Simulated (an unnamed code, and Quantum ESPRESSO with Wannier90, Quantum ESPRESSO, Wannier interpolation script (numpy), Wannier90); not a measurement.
## FePt in the unnamed code and in Quantum ESPRESSO with Wannier90

Aim: run one cell of FePt through two programs and see how far the Hall conductivities agree.

Method: PBEsol, plane waves, spinors with spin–orbit coupling; Wannier interpolation, in the unnamed code, and Quantum ESPRESSO with Wannier90.

**What experiment says.** Anomalous Hall conductivity: 1267 S/cm in size; the part that does not scale with the conductivity (intrinsic and side jump) in epitaxial L1₀ films, from K. M. Seemann et al., arXiv:0811.1258 (2008).

### Step 1. Starting point

The structure is tetragonal, space group P4/mmm (No. 123). Conventional cell: a = 2.724 Å, b = 2.724 Å, c = 3.720 Å, α = 90.00°, β = 90.00°, γ = 90.00°. Nearest to Fe lie 8 Pt at 2.68 Å and 4 Fe at 2.72 Å. Pt has 8 Fe at 2.68 Å and 4 Pt at 2.72 Å nearest. Farther neighbours are not listed.

The cell is taken from the Crystallography Open Database. 

### Step 2. SCF on spinors, the unnamed code

Anomalous and spin Hall currents need spin–orbit coupling here, so the states are spinors from the start. The run fixes the density and the energy scale for the windows of the Wannier step. With the coupling on, the direction of the moments lowers the symmetry and decides which components may be finite. A path through the zone is solved too, as a test for the model.

Starting order: parallel moments, majority spin along (0.00, 0.00, 1.00).

File input.yaml:

```yaml
crystal:
  lattice:
    - [2.7235, 0.0, 0.0]
    - [0.0, 2.7235, 0.0]
    - [0.0, 0.0, 3.72]
  atoms:
    - { symbol: Fe, position: [0.0, 0.0, 0.0], spin: 2.8, spin_axis: [0.0, 0.0, 1.0] }
    - { symbol: Pt, position: [0.5, 0.5, 0.5] }
kpoints:
  mp_grid: { grid: [8, 8, 6] }
  band_path:
    path:
      - [0.0, 0.0, 0.0]
      - [0.0, 0.5, 0.0]
      - [0.5, 0.5, 0.0]
      - [0.0, 0.0, 0.0]
      - [0.0, 0.0, 0.5]
      - [0.0, 0.5, 0.5]
    npoints: 15
scf:
  occupations: { method: fermi_dirac, width: 0.05 }
  n_extra_bands: 20
  max_iter: 120
hamiltonian:
  xc: pbesol
  pseudopotentials: { kind: nc_fr }
magnetization:
  noncollinear: true
  spin_orbit: true
basis:
  ecutwfc: 980.0
output:
  write_bands: true
  eigenvalues: true
checkpoint:
  write: ck
```

Started as:

```console
$ dft run input.yaml --threads 4 --pin off --max-ram 8192MiB --backend cpu --events-out ev --progress --plain --runs-dir out
```

Numbers of over 12 decimals in the logs are rounded to 6 here.

The program printed:

```text
Warning: basis.ecutwfc = 980 eV is below the records' recommended 1224.512381 eV, and the density's cutoff is lower with it unless basis.ecutrho_ratio is high enough to keep the records' density cutoff: compare with a run at a higher cutoff
scf.n_extra_bands = 20 over 34 filled bands (N_el = 34.0): the run solves 54 bands
Engine: dft, aarch64-unknown-linux-gnu
Pseudopotentials: kind: nc_fr
[...]
k-point 0: bands = [... 30 lower, 19.8602, 19.9734, 20.0844, 20.4708, 21.2330, 22.2207, 22.2842, 22.4632, ... 16 higher]
  k-point 1: bands = [... 30 lower, 19.5120, 19.8197, 20.0305, 20.2656, 20.9088, 21.1141, 21.6781, 21.9669, ... 16 higher]
  k-point 2: bands = [... 30 lower, 19.0521, 19.1177, 19.3754, 19.4045, 19.9348, 20.1142, 20.9504, 21.3420, ... 16 higher]
  k-point 59: bands = [... 30 lower, 19.3531, 19.3742, 21.1079, 21.3688, 21.4846, 22.4210, 26.3278, 27.1032, ... 16 higher]
[key lines of the parts left out:]
SCF converged after 13 iterations
Magnetization: |M| = 3.3389 μB,  M = (-0.0000, -0.0000, +3.3389) μB
Free energy (F): -6965.862117 eV
Fermi energy:    20.501907 eV
```

Run time: 74 s. Hardware: 4 threads of Arm Neoverse N1, shared host; peak memory 0.77 GiB.

This step gave:

* Fermi energy: 20.50 eV
* magnetization: 3.339 μB

The run ends ferromagnetic, in the typed pattern.

The cutoff lies under the one recommended for these potentials, to save time; total energies need not be converged at it.

### Step 3. Overlaps and projections

Hall sums need up to millions of k-points, far too many to solve directly. Wannier functions carry the Hamiltonian from a coarse mesh to any point. States in the frozen window are kept exactly on the mesh, and the wide outer window gives the s and p orbitals states to project on.

Trial orbitals: Fe 4s, Fe 4p, Fe 3d, Pt 6s, Pt 6p and Pt 5d (36 spinor functions). The windows are counted from the Fermi energy of the run before: outer to 43.2 eV above it, frozen to 3.0 eV.

input.yaml, the sections that differ from step 2:

```yaml
kpoints:
  mp_grid: { grid: [8, 8, 6] }
checkpoint:
  read: ck
  post_process_only: true
output:
  wannier:
    kmesh: [5, 5, 4]
    projections:
      - { species: Fe, l: s, shell: 4 }
      - { species: Fe, l: p, shell: 4 }
      - { species: Fe, l: d, shell: 3 }
      - { species: Pt, l: s, shell: 6 }
      - { species: Pt, l: p, shell: 6 }
      - { species: Pt, l: d, shell: 5 }
    seedname: w
    disentanglement:
      window: [10.67, 63.75]
      frozen_window: [10.67, 23.5]
      conv_tol: 1.0e-07
      mix: 0.5
    minimise: true
    conv_tol: 1.0e-05
    max_iter: 1500
    write_tb: true
    ahc: { kmesh: [15, 15, 12], sigma_tolerance_s_per_cm: 25.0 }
# crystal, scf, hamiltonian, magnetization, basis: as in step 2
```

The program printed:

```text
[...]
Fe: the file doesn't list 4p, so it is added from the neutral free atom
Pt: the file doesn't list 6p, so it is added from the neutral free atom
[...]
Crystal: 2 atoms, lattice volume = 27.593 Å³
Basis set: ecut = 980 eV, 1907 PW (Γ)
Bands: 54, of which v1, the nominal top of the filled ones, is band 34 counted from 1 (33 counted from 0)
Symmetry: 8 space group operations + 8 with time reversal
[...]
WARN: <dir> 1584 periodic images of 1578 elements of H(R) lie 4.88e-4 to 1.95e-3 Å beyond their element's nearest image, near the 9.77e-4 Å window within which an element is shared among its images; whether they share it moves the interpolated H(k) by 4.6e-2 eV (Frobenius norm, root mean square over the Brillouin zone); at the model's own mesh points H(k) does not change
[key lines of the parts left out:]
Magnetization: |M| = 3.3389 μB,  M = (-0.0000, +0.0000, +3.3389) μB
Free energy (F): -6965.862117 eV
Fermi energy:    20.501907 eV
```

Run time: 3.2 min. Hardware: 4 threads; peak memory 1.2 GiB.

Read from the output:

```yaml
gauge_invariant_spread: 24.89 Å²
total_spread: 31.37 Å²
line_searches_of_the_spread: 39
subspace_iterations: 141
mean_miss_of_frozen_states_between_mesh_points: 0.004617 eV
```

The run warns that some states missed the solver's threshold; the test on the path below shows whether that reached the model.

### Step 4. Interpolation on dense meshes

Now the model is summed over the zone. Several meshes show the convergence; the finer ones use the symmetry of the state to skip equivalent points.

A script picks the subspace from the projections, lowers the spread by a short descent, and takes spin and orbital operators from the orthonormalised projections. Pairs of states closer than 0.02 eV are damped in the spin and orbital sums (the key broadening serves the optics alone). Meshes are rounded to multiples of the Wannier mesh, and the results are averaged over the point group, which imposes its zeros and equalities. The tops of the windows are set anew from the energies on the Wannier mesh. The key l_leaves_out drops the listed p shells from the orbital operator. Vectors are given as (σ_yz, σ_zx, σ_xy). The axis is that of the majority spin, which the programs print as a positive magnetization (up less down electrons); the magnetic moment of electrons points against their spin, so papers that count along it give the other sign.

File berry.in:

```
seed = w
model = projections
fermi_energy = 20.50191
temperature = 300
threads = 4
electrons = 18
moments = -0.000 -0.000 2.836  0.000 -0.000 0.369
meshes = 35 35 28  75 75 60  110 110 88
reduce_mesh = true
outer_window = 10.67 63.29
frozen_window = 10.67 23.50
subspace_iterations = 15
spread_steps = 150
start = atomic
l_leaves_out = 2 5  # p shells of the metals
broadening = 0.05
plane = -0.5 -0.0 -0.5  1 0 0  0 0 1
plane_points = 61
node_window = 0.2
node_mesh = 14
tight_binding_limit = true
bands_file = bands.tsv
path = 0 0 0  0 0.5 0  0.5 0.5 0  0 0 0  0 0 0.5  0 0.5 0.5
check_window = 1.5
```

Started as:

```console
$ python berry.py berry.in
```

The program printed:

```text
Wannier interpolation of Berry-phase quantities

 bands 88, functions 36, k-points 100 (5 5 4), neighbours 6
 states in the outer window: 64 to 71; frozen: 20 to 24
 subspace: Omega_I = 24.9310 A^2 after 15 iterations; least singular value of the projections 6.50e-02; spread descent 59 steps; share on the trial orbitals 0.9888
 total spread 40.4496 A^2
   n      centre (A)                     spread (A^2)
   1    0.0001    0.0002    0.0000     1.3914
   2   -0.0002    0.0000    0.0001     1.3997
   3    0.0000    0.0000    0.0000     1.6696
   4    0.0000    0.0000   -0.0002     1.7460
   5   -0.0001    0.0000    0.0000     1.6319
   6    0.0002    0.0000    0.0000     1.6741
[...]
sums are averaged over 16 operations of the point group (8 with time reversal)
 Fermi level of the model for 18 electrons at 300 K: 20.5617 eV (+60 meV from the typed one)

 bands on the path within 1.5 eV of the Fermi level: miss against the run's own, r.m.s. 17.9 meV, largest 173 meV (1132 levels)
 model ready after 43 s

 anomalous Hall conductivity at the Fermi level (S/cm)
   mesh            T = 0: yz          zx          xy    |  T: yz          zx          xy       seconds   points summed
   35   35   28          0.0         0.0      -830.1  |         0.0         0.0      -853.9      47.6     34300
   75   75   60          0.0         0.0      -909.8  |         0.0         0.0      -878.6      39.5     28800
  110  110   88          0.0         0.0      -899.4  |         0.0         0.0      -888.0     127.8     93600
 mesh 35 35 28: spin Hall z:xy x:yz y:zx     371.2     917.1     334.1; orbital    2086.1    1543.0    1641.8; Nernst   0.000   0.000  -0.784
 mesh 75 75 60: spin Hall z:xy x:yz y:zx     369.1     973.8     311.4; orbital    2075.1    1576.5    1642.8; Nernst   0.000   0.000  -0.512
 mesh 110 110 88: spin Hall z:xy x:yz y:zx     364.8     984.3     313.8; orbital    2078.6    1578.6    1644.2; Nernst   0.000   0.000  -0.756
 without the off-diagonal position elements, mesh 75 75 60, at T:         0.0         0.0      -868.0
 largest part removed by the averaging on the shifted mesh 35 35 28 (noise of model and mesh): ahc 9, shc 125, ohc 25

 at the Fermi level, T = 300 K: states below 18.000, density of states 1.357 /eV a cell
 anomalous Nernst conductivity yz zx xy (A/(m K)):     0.000     0.000    -0.756
 plasma energies xx yy zz (eV):    6.366    6.366    5.485
 spin moment of the model (muB):    0.000    0.000    3.318
 orbital moment about the atoms (muB):   0.0000   0.0000   0.1332
 spin Hall conductivity ((hbar/e) S/cm); rows current, columns field
   x         0.0        0.0        0.0
             0.0        0.0      984.3
             0.0     -313.8        0.0
   y         0.0        0.0     -984.3
             0.0        0.0        0.0
           313.8        0.0        0.0
   z         0.0      364.8        0.0
          -364.8        0.0        0.0
             0.0        0.0        0.0
 orbital (atom-centred) Hall conductivity ((hbar/e) S/cm); rows current, columns field
   x         0.0        0.0        0.0
             0.0        0.0     1578.6
             0.0    -1644.2        0.0
   y         0.0        0.0    -1578.6
             0.0        0.0        0.0
          1644.2        0.0        0.0
   z         0.0     2078.6        0.0
         -2078.6        0.0        0.0
             0.0        0.0        0.0
[...]
curvature map on 61 x 61 points: largest |Omega| x y z (A^2)      225.6        0.0      473.9

 touching points of neighbouring bands within 0.2 eV: 3 found (8 s; the search isn't exhaustive)
    k (fractional)              lower band  E-EF (eV)  Chern number
  -0.4139   0.3679   0.0000       16      -0.196 line or unresolved
   0.3679  -0.4139   0.0000       16      -0.196 line or unresolved
   0.0000   0.0000  -0.1968       19       0.147       +1

 done after 301 s
```

Elapsed: 5 min, on 4 threads; peak memory 0.44 GiB.

Counting electrons on the dense mesh moves the Fermi energy by +60 meV from the typed one; the mesh and smearing of the self-consistent run and the miss of the model all enter. All sums of the script use the moved value.

The model follows the run's bands within 1.5 eV of the Fermi energy to 18 meV r.m.s. and 173 meV at worst, inside the 50 and 400 meV that were set as limits.

On the meshes from coarse to fine the Hall conductivity along the spin axis at 300 K reads -854, -879 and -888 S/cm. The last step changes it by about 1 %, so at the Fermi energy the sum has settled for this model.

On the meshes from coarse to fine the spin Hall component z:xy at 300 K reads 371, 369 and 365 (hbar/e) S/cm. The last step changes it by about 1 %, so at the Fermi energy the sum has settled for this model.

T = 300 K, mesh [110, 110, 88]. Anomalous Hall conductivity, xy against shift of the Fermi energy, zero at the neutral filling:

shift of the Fermi energy (eV), anomalous Hall conductivity, xy (S/cm) and a bar from the least value:
```
    -1.50       -835 ############
    -1.40      -1146 ##########
    -1.30      -1301 ########
    -1.20      -1443 #######
    -1.10      -1311 ########
    -1.00      -1815 ####
    -0.90      -1773 ####
    -0.80      -2096 #
    -0.65      -2185 #
    -0.55      -2255 
    -0.45      -1756 ####
    -0.35      -1384 ########
    -0.25      -1209 #########
    -0.15      -1069 ##########
    -0.05       -943 ###########
     0.00       -888 ############
     0.05       -840 ############
     0.15       -753 #############
     0.25       -638 ##############
     0.35       -447 ################
     0.45        108 #####################
     0.55        157 #####################
     0.65        -82 ###################
     0.80       -145 ##################
     0.90         77 ####################
     1.00        498 ########################
     1.10       1045 #############################
     1.20       1199 ##############################
     1.30       1161 ##############################
     1.40       1045 #############################
     1.50        989 ############################
```

T = 300 K, mesh [110, 110, 88]. The spin Hall conductivity, z:xy by shift of the Fermi energy, zero at the neutral filling:

| shift of the Fermi energy (eV) | spin Hall conductivity, z:xy ((hbar/e) S/cm) |
| --- | --- |
| -1.50 | 200 |
| -1.40 | 536 |
| -1.35 | 714 |
| -1.25 | 929 |
| -1.20 | 877 |
| -1.10 | 644 |
| -1.00 | 617 |
| -0.95 | 558 |
| -0.85 | 404 |
| -0.75 | 583 |
| -0.70 | 745 |
| -0.60 | 914 |
| -0.55 | 938 |
| -0.45 | 938 |
| -0.35 | 675 |
| -0.30 | 596 |
| -0.20 | 479 |
| -0.10 | 403 |
| -0.05 | 380 |
| 0.00 | 365 |
| 0.05 | 354 |
| 0.10 | 348 |
| 0.20 | 348 |
| 0.30 | 357 |
| 0.35 | 364 |
| 0.45 | 406 |
| 0.55 | 432 |
| 0.60 | 413 |
| 0.70 | 452 |
| 0.75 | 461 |
| 0.85 | 493 |
| 0.95 | 675 |
| 1.00 | 692 |
| 1.10 | 715 |
| 1.20 | 742 |
| 1.25 | 750 |
| 1.35 | 742 |
| 1.40 | 754 |
| 1.50 | 850 |

### Step 5. Self-consistent run, Quantum ESPRESSO

The second program starts from the same cell and the same pattern of moments (typed as fractions of the valence charge, somewhat larger).

Starting order: parallel moments, majority spin along (0.00, 0.00, 1.00).

File scf.in:

```
&control
  calculation = 'scf', prefix = 'w', outdir = './tmp', pseudo_dir = './pseudo'
/
&system
  ibrav = 0, nat = 2, ntyp = 2
  ecutwfc = 77
  occupations = 'smearing', smearing = 'fd', degauss = 0.003675
  nbnd = 55
  noncolin = .true., lspinorb = .true.
  starting_magnetization(1) = 0.262, angle1(1) = 0.0000, angle2(1) = 0.0000
/
&electrons
  conv_thr = 1e-09, mixing_beta = 0.4, mixing_mode = 'plain', electron_maxstep = 100
/
CELL_PARAMETERS angstrom
 2.72350000 0.00000000 0.00000000
 0.00000000 2.72350000 0.00000000
 0.00000000 0.00000000 3.72000000
ATOMIC_SPECIES
 Fe 1.0 Fe.upf
 Pt 1.0 Pt.upf
ATOMIC_POSITIONS crystal
 Fe 0.00000000 0.00000000 0.00000000
 Pt 0.50000000 0.50000000 0.50000000
K_POINTS automatic
 8 8 6 0 0 0
```

Started as:

```console
$ OMP_NUM_THREADS=1 mpirun -n 4 pw.x -nk 4 -in scf.in > scf.out
```

The program printed:

```text
[excerpt: banner, timings and solver notes left out]
Program PWSCF v.7.5 starts
     bravais-lattice index     =            0
     lattice parameter (alat)  =       5.1467  a.u.
     unit-cell volume          =     186.2063 (a.u.)^3
     number of atoms/cell      =            2
     number of atomic types    =            2
     number of electrons       =        34.00
     number of Kohn-Sham states=           55
[...]
Called by *egterg:
     Called by h_psi:
     General routines
     Parallel routines
=------------------------------------------------------------------------------=
   JOB DONE.
=------------------------------------------------------------------------------=
=------------------------------------------------------------------------------=
   JOB DONE.
=------------------------------------------------------------------------------=
[key lines of the parts left out:]
total magnetization       =    -0.00     0.00     3.34 Bohr mag/cell
!    total energy              =    -511.99044033 Ry
the Fermi energy is    20.5022 ev
convergence has been achieved in  13 iterations
```

Hardware: 4 MPI ranks.

Read from the output:

```
Fermi energy           : 20.50 eV
magnetization          : 0, 0, 3.34 μB
absolute magnetization : 3.49 μB
```

The run ends ferromagnetic, in the typed pattern.

### Step 6. States on the Wannier mesh

This interface needs every point of a uniform mesh, without symmetry, and many empty states for the outer window.

File nscf.in:

```
&control
  calculation = 'nscf', prefix = 'w', outdir = './tmp', pseudo_dir = './pseudo', verbosity = 'low'
/
&system
  ibrav = 0, nat = 2, ntyp = 2
  ecutwfc = 77
  occupations = 'smearing', smearing = 'fd', degauss = 0.003675
  nbnd = 90
  noncolin = .true., lspinorb = .true.
  starting_magnetization(1) = 0.262, angle1(1) = 0.0000, angle2(1) = 0.0000
  nosym = .true., noinv = .true.
/
&electrons
  conv_thr = 1e-09, mixing_beta = 0.4, mixing_mode = 'plain', electron_maxstep = 100, diago_full_acc = .true.
/
CELL_PARAMETERS angstrom
 2.72350000 0.00000000 0.00000000
 0.00000000 2.72350000 0.00000000
 0.00000000 0.00000000 3.72000000
ATOMIC_SPECIES
 Fe 1.0 Fe.upf
 Pt 1.0 Pt.upf
ATOMIC_POSITIONS crystal
 Fe 0.00000000 0.00000000 0.00000000
 Pt 0.50000000 0.50000000 0.50000000
K_POINTS crystal
100
 0.0000000000 0.0000000000 0.0000000000 0.01000000
 0.0000000000 0.0000000000 0.2500000000 0.01000000
 0.0000000000 0.0000000000 0.5000000000 0.01000000
 ... (the rest of the uniform mesh)
```

Started as:

```console
$ OMP_NUM_THREADS=1 mpirun -n 4 pw.x -nk 4 -in nscf.in > nscf.out
```

The program printed:

```text
[excerpt: banner, timings and solver notes left out]
[banner, memory and clock lines left out]
     bravais-lattice index     =            0
     lattice parameter (alat)  =       5.1467  a.u.
     unit-cell volume          =     186.2063 (a.u.)^3
     number of atoms/cell      =            2
     number of atomic types    =            2
     number of electrons       =        34.00
     number of Kohn-Sham states=           90
     kinetic-energy cutoff     =      77.0000  Ry
     charge density cutoff     =     308.0000  Ry
[...]
new r_m :   0.4055 (alat units)  2.0870 (a.u.) for type    2
     The potential is recalculated from file :
     ./tmp/w.save/charge-density
     Starting wfcs are   40 randomized atomic wfcs +   50 random wfcs
     Band Structure Calculation
     End of band structure calculation
     Number of k-points >= 100: set verbosity='high' to print the bands.
     the Fermi energy is    20.5252 ev
     (compare with:    20.5022 eV, computed in scf)
     XML data file, pseudopotentials, collected wavefunctions
```

### Step 7. The interface to Wannier90

Overlaps between neighbouring points give spreads and the position operator; the spin matrices serve the spin current.

File pw2wan.in:

```
&inputpp
  outdir = './tmp', prefix = 'w', seedname = 'w'
  write_mmn = .true., write_amn = .true., write_spn = .true., spn_formatted = .true.
/
```

Started as:

```console
$ OMP_NUM_THREADS=1 mpirun -n 4 pw2wannier90.x -in pw2wan.in > pw2wannier90.out
```

The program printed:

```text
[excerpt: banner, timings and solver notes left out]
[banner, memory and clock lines left out]
     Reading nscf_save data
     ./tmp/w.save/
     IMPORTANT: XC functional enforced from input :
     Exchange-correlation= PBESOL
                           (   1   4  10   8   0   0   0)
     Any further DFT definition will be discarded
     Please, verify this is what you really want
     Reading collected, re-writing distributed wavefunctions
      Spin CASE ( non-collinear )
  Wannier mode is: standalone
  -----------------
  *** Reading nnkp
  -----------------
[...]
0.000000    0.000000    0.000000  1  1  1    1.000000
[... cut ...]
  *** Compute  A projections
  Number of local k points =      100
  AMN calculated
  ---------------
  *** Compute  M
  ---------------
  Number of local k points =      100
  MMN calculated
  ------------------
  *** Compute  Spin
  ------------------
  Number of local k points =      100
  SPIN calculated
  *** Orbital terms are not computed
  *** SHC terms are not computed
  ----------------
  *** Write bands
  ----------------
  *** Plot info is not printed
  *** Parity info is not printed
  ------------
  *** Stop pp
  ------------
     Internal routines:
     Internal routines:
```

[end of part 1 of 2]

[Logs and program files are shortened in this print: banners, set-up blocks, solver, clock and traceback lines can be left out without a mark of their own.]

[Logs are printed without paths, hosts, clocks, repeated set-up lines and the standing remarks that a program may print on its own settings, such as how far it seeks lower states.]

[Hosts, paths, dates, database ids (printed as entryN), source tags and the programs' standing remarks are cut or masked in the printed files.]

[Where a cell is said to come from a database of computed structures, the database is the Materials Project.]

[Lattice constants of own cells that a recipe calls measured were typed without a cited source.]
